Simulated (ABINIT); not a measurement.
# Quasiparticle gap of TaAlO4 (Cmmm) in ABINIT, part 3 of 3

Wanted: ground state, empty states, screening and self-energy for TaAlO4 (Cmmm).

ABINIT 10.8.3; LDA and many-body steps on it, plane waves. Known limits of the many-body steps: not at the basis limit; no spin-orbit coupling; coarse k mesh.

So far. Step 3 (Bands along the symmetry lines): The gap is 1.715 eV, as in the run before at this level. Step 4 (Empty states on the mesh, 2×2×4 mesh, 68 bands): On this mesh the gap is 1.715 eV.

### 5. Screening, 2×2×4 mesh, 62 bands, screening to 106.1 eV

The RPA dielectric matrix is built and inverted for each q.

This step: RPA screening on LDA, plane waves, norm-conserving pseudopotentials.

Input file run.abi:

```
acell 3*1.0 Angstrom
rprim 
  3.224356000000 -3.279989000000 0.000000000000
  3.224356000000 3.279989000000 0.000000000000
  0.000000000000 0.000000000000 3.013948000000
ntypat 3
znucl 73 13 8
natom 6
typat 1 2 3 3 3 3
xred 
  0.000000000000 0.000000000000 0.000000000000
  0.500000000000 0.500000000000 0.500000000000
  0.691802000000 0.691802000000 0.000000000000
  0.798437000000 0.201563000000 0.500000000000
  0.201563000000 0.798437000000 0.500000000000
  0.308198000000 0.308198000000 0.000000000000
pp_dirpath "pseudos"
pseudos "Ta.upf, Al.upf, O.upf"
ecut 36
ngkpt 2 2 4
nshiftk 1
shiftk 0 0 0
kptopt 1
chksymbreak 0
istwfk *1
occopt 1
irdwfk 1
optdriver 3
nband 62
ecuteps 3.9
inclvkb 2
awtr 1
symchi 1
indata_prefix "in"
outdata_prefix "out"
tmpdata_prefix "tmp"
```

Command:

```console
$ OMP_NUM_THREADS=1 mpirun -n 8 abinit run.abi > log
```

Numbers of over 12 decimals in the logs are rounded to 6 here.

The program printed:

```text
.Version 10.8.3 of ABINIT. v10.8.2 released Aug 2026.

 Symmetries : space group Cm m m (# 65); Bravais oC (1-face-center ortho.)
[... echo of the input left out ...]
== DATASET  1 ==================================================================
-   mpi_nproc: 8, omp_nthreads: 1 (-1 if OMP is not activated)

--- !DatasetInfo
iteration_state: {dtset: 1, }
dimensions: {natom: 6, nkpt: 9, mband: 62, nsppol: 1, nspinor: 1, nspden: 1, mpw: 4468, }
cutoff_energies: {ecut:  36.0, pawecutdg:  -1.0, }
electrons: {nelect:   4.00000000E+01, charge:   0.00000000E+00, occopt:   1.00000000E+00, tsmear:   1.00000000E-02, }

 SCREENING: Calculation of the susceptibility and dielectric matrices

 Based on a program developped by R.W. Godby, V. Olevano, G. Onida, and L. Reining.
 Incorporated in ABINIT by V. Olevano, G.-M. Rignanese, and M. Torrent.
.Using double precision arithmetic ; gwpc =  8

[... cell and pseudopotentials left out ...]
--------------------------------------------------------------------------------

 ==== K-mesh for the wavefunctions ====
 Number of points in the irreducible wedge :     9
[... list of points left out ...]
 Together with  8 symmetry operations and time-reversal symmetry
 yields    16 points in the full Brillouin Zone.

 ==== Q-mesh for the screening function ====
 Number of points in the irreducible wedge :     9
[... list of points left out ...]
 Together with  8 symmetry operations and time-reversal symmetry
 yields    16 points in the full Brillouin Zone.

 setmesh: FFT mesh size selected  =    32x   32x   24
          total number of points  =        24576

 vcoul_init : cutoff-mode = AUXILIARY_FUNCTION
 q-points for optical limit:   1
     1)      0.000010    0.000020    0.000030

- screening: taking advantage of time-reversal symmetry
- Maximum band index for partially occupied states nbvw = 20
- Remaining bands to be divided among processors   nbcw = 42
- Number of bands treated by each node ~5

 Number of electrons calculated from density =   40.0000; Expected =   40.0000
 average of density, n =  0.092978
 r_s =    1.3693
 omega_plasma =   29.4135 [eV]

 calculating chi0 at frequencies [eV] :
  1    0.000000E+00    0.000000E+00
  2    0.000000E+00    2.941350E+01

--------------------------------------------------------------------------------
  q-point number  1        q = ( 0.000000, 0.000000, 0.000000) [r.l.u.]
--------------------------------------------------------------------------------
[... chi0 elements left out ...]
 For q-point:  0.000010 0.000020 0.000030
  dielectric constant =   5.4722
  dielectric constant without local fields =   5.8556

  Average fulfillment of the sum rule on Im[epsilon] for q-point    1 :     43.98  [%]
[... wings left out ...]
  q-point number  2        q = ( 0.500000, 0.000000, 0.000000) [r.l.u.]
--------------------------------------------------------------------------------
[... chi0 elements left out ...]
  Average fulfillment of the sum rule on Im[epsilon] for q-point    2 :     56.98  [%]

 [... 7 further q-points ...]
```

Elapsed: 14 s, on 8 MPI ranks of Arm Neoverse V1, shared host; peak memory 1.4 GiB; 1.9 min of CPU time.

This step gave:

| Property | Result |
| --- | --- |
| ε∞ with local fields, on this mesh, along the program's q direction | 5.472 |
| the same without local fields | 5.856 |
| plasma frequency | 29.41 eV |
| plane waves in the screening matrix | 161 |

Local fields lower ε∞ by 7 %. On a Γ-centred mesh this coarse the value itself is usually too large, while a short band sum pulls it down.

### 6. Self-energy, 2×2×4 mesh, 62 bands, screening to 106.1 eV

The self-energy is evaluated for the states that the input lists, and the levels follow from it, in one-shot runs by the linearised quasiparticle equation.

This step: G0W0 on LDA, plane waves, norm-conserving pseudopotentials.

run.abi, as its differences from that of step 5:

```diff
@@ -27,8 +27,15 @@
 irdwfk 1
-optdriver 3
+optdriver 4
 nband 62
+gwcalctyp 0
+ecutsigx 36
+symsigma 1
+nkptgw 1
+kptgw 
+  0.0000000000 0.0000000000 0.0000000000
+bdgw 
+  19 22
 ecuteps 3.9
-inclvkb 2
-awtr 1
-symchi 1
+irdscr 1
+ppmodel 1
 indata_prefix "in"
```

The program printed:

```text
.Version 10.8.3 of ABINIT. v10.8.2 released Aug 2026.

 Symmetries : space group Cm m m (# 65); Bravais oC (1-face-center ortho.)
[... echo of the input left out ...]
== DATASET  1 ==================================================================
-   mpi_nproc: 8, omp_nthreads: 1 (-1 if OMP is not activated)

--- !DatasetInfo
iteration_state: {dtset: 1, }
dimensions: {natom: 6, nkpt: 9, mband: 62, nsppol: 1, nspinor: 1, nspden: 1, mpw: 4468, }
cutoff_energies: {ecut:  36.0, pawecutdg:  -1.0, }
electrons: {nelect:   4.00000000E+01, charge:   0.00000000E+00, occopt:   1.00000000E+00, tsmear:   1.00000000E-02, }

 SIGMA: Calculation of the GW corrections

 Based on a program developped by R.W. Godby, V. Olevano, G. Onida, and L. Reining.
 Incorporated in ABINIT by V. Olevano, G.-M. Rignanese, and M. Torrent.
.Using double precision arithmetic ; gwpc =  8

[... cell and pseudopotentials left out ...]
--------------------------------------------------------------------------------

 ==== K-mesh for the wavefunctions ====
 Number of points in the irreducible wedge :     9
[... list of points left out ...]
 Together with  8 symmetry operations and time-reversal symmetry
 yields    16 points in the full Brillouin Zone.

 ==== Q-mesh for screening function ====
 Number of points in the irreducible wedge :     9
[... list of points left out ...]
 Together with  8 symmetry operations and time-reversal symmetry
 yields    16 points in the full Brillouin Zone.

 vcoul_init : cutoff-mode = AUXILIARY_FUNCTION
 q-points for optical limit:   1
     1)      0.000010    0.000020    0.000030
 setmesh: FFT mesh size selected  =    48x   48x   32
          total number of points  =        73728

 Number of electrons calculated from density =   40.0000; Expected =   40.0000
 average of density, n =  0.092978
 r_s =    1.3693
 omega_plasma =   29.4135 [eV]

 === KS Band Gaps ===
  >>>> For spin  1
   Minimum direct gap =   1.7152 [eV], located at k-point      :   0.0000  0.0000  0.0000
   Fundamental gap    =   1.7152 [eV], Top of valence bands at :   0.0000  0.0000  0.0000
                                       Bottom of conduction at :   0.0000  0.0000  0.0000
 SIGMA fundamental parameters:
 PLASMON POLE MODEL  1
 number of plane-waves for SigmaX                 4431
 number of plane-waves for SigmaC and W            161
 number of plane-waves for wavefunctions          4431
 number of bands                                    62
 number of independent spin polarizations            1
 number of spinorial components                      1
 number of k-points in IBZ                           9
 number of q-points in IBZ                           9
 number of symmetry operations                       8
 number of k-points in BZ                           16
 number of q-points in BZ                           16
 number of frequencies for dSigma/dE                 9
 frequency step for dSigma/dE [eV]                0.25
 number of omega for Sigma on real axis              0
 max omega for Sigma on real axis  [eV]           0.00
 zcut for avoiding poles [eV]                     0.10

 EPSILON^-1 parameters (SCR file):
 dimension of the eps^-1 matrix on file            161
 dimension of the eps^-1 matrix used               161
 number of plane-waves for wavefunctions          4431
 number of bands                                    62
 number of q-points in IBZ                           9
 number of frequencies                               2
 number of real frequencies                          1
 number of imag frequencies                          1

 matrix elements of self-energy operator (all in [eV])

 Perturbative Calculation

--- !SelfEnergy_ee
iteration_state: {dtset: 1, }
kpoint     : [   0.000,    0.000,    0.000, ]
spin       : 1
KS_gap     :    1.715
QP_gap     :    3.639
Delta_QP_KS:    1.924
data: !SigmaeeData |
     Band     E0 <VxcDFT>   SigX SigC(E0)      Z dSigC/dE  Sig(E)    E-E0       E
       19   5.090 -20.555 -25.782   5.120   0.792  -0.263 -20.639  -0.084   5.005
       20   5.606 -20.128 -25.365   5.249   0.784  -0.276 -20.118   0.009   5.615
       21   7.321 -15.462  -9.539  -3.588   0.828  -0.208 -13.528   1.934   9.255
       22   9.624 -17.052 -10.495  -3.849   0.819  -0.221 -14.835   2.217  11.841

== END DATASET(S) ==============================================================
================================================================================

 -outvars: echo values of variables after computation  --------
           etotal      0.0000000000E+00
            nband          62
             nkpt           9
          spgroup          65
 [... the other variables as echoed above ...]

 Calculation completed.
```

Elapsed: 3.8 s, on 8 MPI ranks; peak memory 0.75 GiB; 30 s of CPU time.

This step gave:

```
G0W0 gap on the points computed              : 3.640 eV
starting gap on the mesh                     : 1.715 eV
k of the valence top                         : 0, 0, 0
k of the conduction bottom                   : 0, 0, 0
Z at the valence top                         : 0.784
Z at the conduction bottom                   : 0.828
least direct G0W0 gap on the computed points : 3.640 eV
```

The gap on the mesh goes from 1.72 eV to 3.64 eV, a correction of +1.92 eV.

Limits: finite bands, cutoff and mesh; no spin-orbit coupling; coarse k mesh. v1 is the top filled band, c1 the lowest empty one. Levels before and after the correction, in eV, zero at the valence-band top of each column:

```tsv
	conduction bottom	valence top
Kohn-Sham	1.72	0.00
G0W0	3.64	0.00
```

```tsv
	level	energy (eV)
Kohn-Sham	Γ v2	-0.516
Kohn-Sham	Γ v1	0.000
Kohn-Sham	Γ c1	1.715
Kohn-Sham	Γ c2	4.018
G0W0	Γ v2	-0.610
G0W0	Γ v1	0.000
G0W0	Γ c1	3.640
G0W0	Γ c2	6.226
```

### 7. Where the time went

Times are wall times on 8 MPI ranks of Arm Neoverse V1, shared host, good to a factor of about two.

```tsv
step	time	share	memory (GiB)
ground state	26 s	25 %	0.61
bands along the symmetry lines	40 s	39 %	0.66
empty states on the mesh	19 s	18 %	0.53
screening	14 s	14 %	1.4
self-energy	3.8 s	4 %	0.75
```

### 8. Summary of results

| Quantity | Value |
| --- | --- |
| LDA gap | 1.72 eV, direct |
| G0W0 gap on the mesh | 3.64 eV |
| GW settings | 2×2×4 mesh, 62 bands, screening to 106.1 eV, Godby-Needs plasmon pole |
| known limits | not at the basis limit; no spin-orbit coupling; coarse k mesh |

**Reading.** G0W0 moves the gap on the mesh from 1.72 eV to 3.64 eV (+1.92 eV), with Z of 0.78 and 0.83 at the edges. Local fields lower the RPA ε∞ on this mesh from 5.86 to 5.47; a Γ-centred mesh this coarse tends to raise both, most where the direct gap is narrow, while a short band sum lowers them. Only 1 of the mesh's irreducible points was corrected, so a valley elsewhere could overtake. The dearest step here is «bands along the symmetry lines». Bands and cutoff are finite, so the gap is not at the basis limit. The miss can reach some tenths of an eV and take either sign; the mesh is an error of its own. In the G0W0 run levels were corrected at 1 k point alone, so a gap called «on the mesh» is the least over those, and an edge elsewhere would be missed. The 2×2×4 mesh is coarse for this cell, which bears on the long-range parts of exchange and screening. The many-body steps are scalar-relativistic: spin-orbit coupling is not in them.

[Paths, hosts, dates, memory and timing lines, banners, echoed tables and standing remarks are left out of the program output.]

[Logs are printed without paths, hosts, clocks, repeated set-up lines and the standing remarks that a program may print on its own settings, such as how far it seeks lower states.]

[Runs of the session that timed out or met a known fault of the program may be left out.]

[Hosts, paths, dates, database ids (printed as entryN), source tags and the programs' standing remarks are cut or masked in the printed files.]

[G0W0 gaps are taken among the corrected bands and points alone; a level outside them can change the order at an edge.]

[Where the unnamed code stands beside ABINIT at settings called matched, ABINIT's density can come from a denser mesh and the files from another edition; pairs whose starting gaps differed by over 0.03 eV were left out, so agreement reads better than it is.]
